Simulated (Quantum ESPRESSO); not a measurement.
# Tuning a hybrid functional on GaAs, part 3 of 3

How does the gap of GaAs depend on the share of exact exchange in a hybrid functional?

Quantum ESPRESSO 7.5; DFT PBE, scalar-relativistic, plane waves, PseudoDojo norm-conserving pseudopotentials, table sr-pbe-0.4.1-standard (the session's first sound run).

So far. Step 7 (Hybrid run, α = 0.2): At α = 0.2 the gap is 1.526 eV, +266 meV from α = 0.15.

## 8. Hybrid run, α = 0.25

Level of this step: DFT PBE0-type hybrid, scalar-relativistic, plane waves, PseudoDojo norm-conserving pseudopotentials, table sr-pbe-0.4.1-standard (Quantum ESPRESSO).

Against step 7, at the same geometry, the exact exchange changes.

Input file scf.in:

```
&control
   calculation = 'scf'
   prefix = 'x'
   outdir = './tmp'
   pseudo_dir = './pseudo'
   tprnfor = .false.
   tstress = .false.
/
&system
   ibrav = 0
   nat = 2
   ntyp = 2
   ecutwfc = 84.0
   input_dft = 'pbe0'
   occupations = 'fixed'
   nbnd = 16
   nqx1 = 6
   nqx2 = 6
   nqx3 = 6
   ecutfock = 126
   exx_fraction = 0.25
/
&electrons
   conv_thr = 1.0d-08
   mixing_beta = 0.7
   electron_maxstep = 100
/
ATOMIC_SPECIES
 Ga     69.7230  Ga.upf
 As     74.9216  As.upf
CELL_PARAMETERS angstrom
     0.000000000    2.826850000    2.826850000
     2.826850000    0.000000000    2.826850000
     2.826850000    2.826850000    0.000000000
ATOMIC_POSITIONS crystal
 Ga     0.000000000   0.000000000   0.000000000
 As     0.750000000   0.750000000   0.750000000
K_POINTS automatic
 6 6 6 0 0 0
```

The run is started by

```bash
> OMP_NUM_THREADS=1 mpirun -n 4 pw.x -nk 4 -in scf.in > scf.out
```

What it wrote:

```text
[banner, memory and clock lines left out]
Program PWSCF v.7.5

     IMPORTANT: XC functional enforced from input :
     Exchange-correlation= PBE0
                           (   6   4   8   4   0   0   0)
     EXX-fraction              =        0.25
     Any further DFT definition will be discarded
     Please, verify this is what you really want

     EXX fraction changed:   0.25
     Message from routine setup :
     BEWARE: nonlinear core correction is not consistent with hybrid XC
[...]
estimated scf accuracy    <          6.2E-11 Ry

     convergence has been achieved in   1 iterations

     Using ACE for calculation of exact exchange
     ACE projected onto    16 (nbndproj) and applied to    16 (nbnd) bands

!!   total energy              =    -351.60146846 Ry
     Harris-Foulkes estimate   =    -351.60146846 Ry
     est. exchange err (dexx)  =          3.2E-09 Ry
     - averaged Fock potential =      15.21335495 Ry
     + Fock energy (ACE)       =      -7.60667724 Ry

     EXX self-consistency reached

     XML data file, charge density, pseudopotentials, collected wavefunctions
```

Elapsed: 18 min, on 4 MPI ranks of Arm Neoverse V1, shared host; peak memory 1.1 GiB.

At α = 0.25 the gap is 1.801 eV, +275 meV from α = 0.2.

## 9. Hybrid run, α = 0.3

Against step 8, at the same geometry, the exact exchange changes.

scf.in, as its differences from that of step 8:

```diff
@@ -20,3 +20,3 @@
    ecutfock = 126
-   exx_fraction = 0.25
+   exx_fraction = 0.3
 /
```

What it wrote:

```text
[banner, memory and clock lines left out]
Program PWSCF v.7.5

     IMPORTANT: XC functional enforced from input :
     Exchange-correlation= PBE0
                           (   6   4   8   4   0   0   0)
     EXX-fraction              =        0.25
     Any further DFT definition will be discarded
     Please, verify this is what you really want

     EXX fraction changed:   0.30
     Message from routine setup :
     BEWARE: nonlinear core correction is not consistent with hybrid XC
[...]
estimated scf accuracy    <          9.7E-10 Ry

     convergence has been achieved in   1 iterations

     Using ACE for calculation of exact exchange
     ACE projected onto    16 (nbndproj) and applied to    16 (nbnd) bands

!!   total energy              =    -348.90410481 Ry
     Harris-Foulkes estimate   =    -348.90410481 Ry
     est. exchange err (dexx)  =          8.2E-09 Ry
     - averaged Fock potential =      18.23738865 Ry
     + Fock energy (ACE)       =      -9.11870018 Ry

     EXX self-consistency reached

     XML data file, charge density, pseudopotentials, collected wavefunctions
```

Run time: 18 min. Hardware: 4 MPI ranks; peak memory 1.1 GiB.

At α = 0.3 the gap is 2.083 eV, +282 meV from α = 0.25.

## 10. Hybrid run, α = 0.35

The geometry of step 9 again, with the exact exchange changed.

scf.in, as its differences from that of step 9:

```diff
@@ -20,3 +20,3 @@
    ecutfock = 126
-   exx_fraction = 0.3
+   exx_fraction = 0.35
 /
```

What it wrote:

```text
[banner, memory and clock lines left out]
Program PWSCF v.7.5

     IMPORTANT: XC functional enforced from input :
     Exchange-correlation= PBE0
                           (   6   4   8   4   0   0   0)
     EXX-fraction              =        0.25
     Any further DFT definition will be discarded
     Please, verify this is what you really want

     EXX fraction changed:   0.35
     Message from routine setup :
     BEWARE: nonlinear core correction is not consistent with hybrid XC
[...]
estimated scf accuracy    <          1.9E-10 Ry

     convergence has been achieved in   1 iterations

     Using ACE for calculation of exact exchange
     ACE projected onto    16 (nbndproj) and applied to    16 (nbnd) bands

!!   total energy              =    -346.20937630 Ry
     Harris-Foulkes estimate   =    -346.20937630 Ry
     est. exchange err (dexx)  =          4.8E-09 Ry
     - averaged Fock potential =      21.25517310 Ry
     + Fock energy (ACE)       =     -10.62758735 Ry

     EXX self-consistency reached

     XML data file, charge density, pseudopotentials, collected wavefunctions
```

Run time: 20 min. Hardware: 4 MPI ranks; peak memory 1.1 GiB.

At α = 0.35 the gap is 2.374 eV, +290 meV from α = 0.3.

## 11. Hybrid run, α = 0.4

The geometry of step 10 again, with the exact exchange changed.

scf.in, as its differences from that of step 10:

```diff
@@ -20,3 +20,3 @@
    ecutfock = 126
-   exx_fraction = 0.35
+   exx_fraction = 0.4
 /
```

What it wrote:

```text
[banner, memory and clock lines left out]
Program PWSCF v.7.5

     IMPORTANT: XC functional enforced from input :
     Exchange-correlation= PBE0
                           (   6   4   8   4   0   0   0)
     EXX-fraction              =        0.25
     Any further DFT definition will be discarded
     Please, verify this is what you really want

     EXX fraction changed:   0.40
     Message from routine setup :
     BEWARE: nonlinear core correction is not consistent with hybrid XC
[...]
estimated scf accuracy    <          9.7E-11 Ry

     convergence has been achieved in   1 iterations

     Using ACE for calculation of exact exchange
     ACE projected onto    16 (nbndproj) and applied to    16 (nbnd) bands

!!   total energy              =    -343.51729244 Ry
     Harris-Foulkes estimate   =    -343.51729244 Ry
     est. exchange err (dexx)  =          3.2E-09 Ry
     - averaged Fock potential =      24.26666018 Ry
     + Fock energy (ACE)       =     -12.13333284 Ry

     EXX self-consistency reached

     XML data file, charge density, pseudopotentials, collected wavefunctions
```

Run time: 24 min. Hardware: 4 MPI ranks; peak memory 1.1 GiB; 1.6 h of CPU time.

At α = 0.4 the gap is 2.671 eV, +298 meV from α = 0.35.

## 12. Hybrid run, α = 0.45

Against step 11, at the same geometry, the exact exchange changes.

scf.in, as its differences from that of step 11:

```diff
@@ -20,3 +20,3 @@
    ecutfock = 126
-   exx_fraction = 0.4
+   exx_fraction = 0.45
 /
```

What it wrote:

```text
[banner, memory and clock lines left out]
Program PWSCF v.7.5

     IMPORTANT: XC functional enforced from input :
     Exchange-correlation= PBE0
                           (   6   4   8   4   0   0   0)
     EXX-fraction              =        0.25
     Any further DFT definition will be discarded
     Please, verify this is what you really want

     EXX fraction changed:   0.45
     Message from routine setup :
     BEWARE: nonlinear core correction is not consistent with hybrid XC
[...]
estimated scf accuracy    <          2.3E-10 Ry

     convergence has been achieved in   1 iterations

     Using ACE for calculation of exact exchange
     ACE projected onto    16 (nbndproj) and applied to    16 (nbnd) bands

!!   total energy              =    -340.82786299 Ry
     Harris-Foulkes estimate   =    -340.82786299 Ry
     est. exchange err (dexx)  =          6.8E-09 Ry
     - averaged Fock potential =      27.27183115 Ry
     + Fock energy (ACE)       =     -13.63591775 Ry

     EXX self-consistency reached

     XML data file, charge density, pseudopotentials, collected wavefunctions
```

Wall time 23 min (4 MPI ranks); peak memory 1.1 GiB.

At α = 0.45 the gap is 2.976 eV, +305 meV from α = 0.4.

## 13. Outcome

```json
{
 "α = 0.01": "gap 0.561 eV",
 "α = 0.05": "gap 0.753 eV",
 "α = 0.1": "gap 1.002 eV",
 "α = 0.15": "gap 1.260 eV",
 "α = 0.2": "gap 1.526 eV",
 "α = 0.25": "gap 1.801 eV",
 "α = 0.3": "gap 2.083 eV",
 "α = 0.35": "gap 2.374 eV",
 "α = 0.4": "gap 2.671 eV",
 "α = 0.45": "gap 2.976 eV"
}
```

What this shows: The gap grows almost linearly with the share α of exact exchange: E_g = 0.46 eV + 5.49 eV · α, with a largest miss of 46 meV. A measured value of 1.42 eV (direct gap E0 at Gamma from PR; arxiv:0805.2212) is met at α ≈ 0.18. That share also absorbs what the calculation lacks: zero-point and thermal shifts, excitons and spin–orbit coupling. The exchange is unscreened, so its long-range part is mixed in too and converges slowly with the mesh. The gap is read on the 6×6×6 mesh, with exchange summed on 6×6×6 points; an extremum off the mesh would lower it, and a coarse exchange sum shifts gap and slope. Total energies of these runs are not comparable with the semilocal one. The pseudopotentials and their core corrections were made with PBE. Spin–orbit coupling is left out.

[Launcher and loader lines and one remark on files are left out of these logs.]

[Logs are printed without paths, hosts, clocks, repeated set-up lines and the standing remarks that a program may print on its own settings, such as how far it seeks lower states.]

[Hosts, paths, dates, database ids (printed as entryN), source tags and the programs' standing remarks are cut or masked in the printed files.]
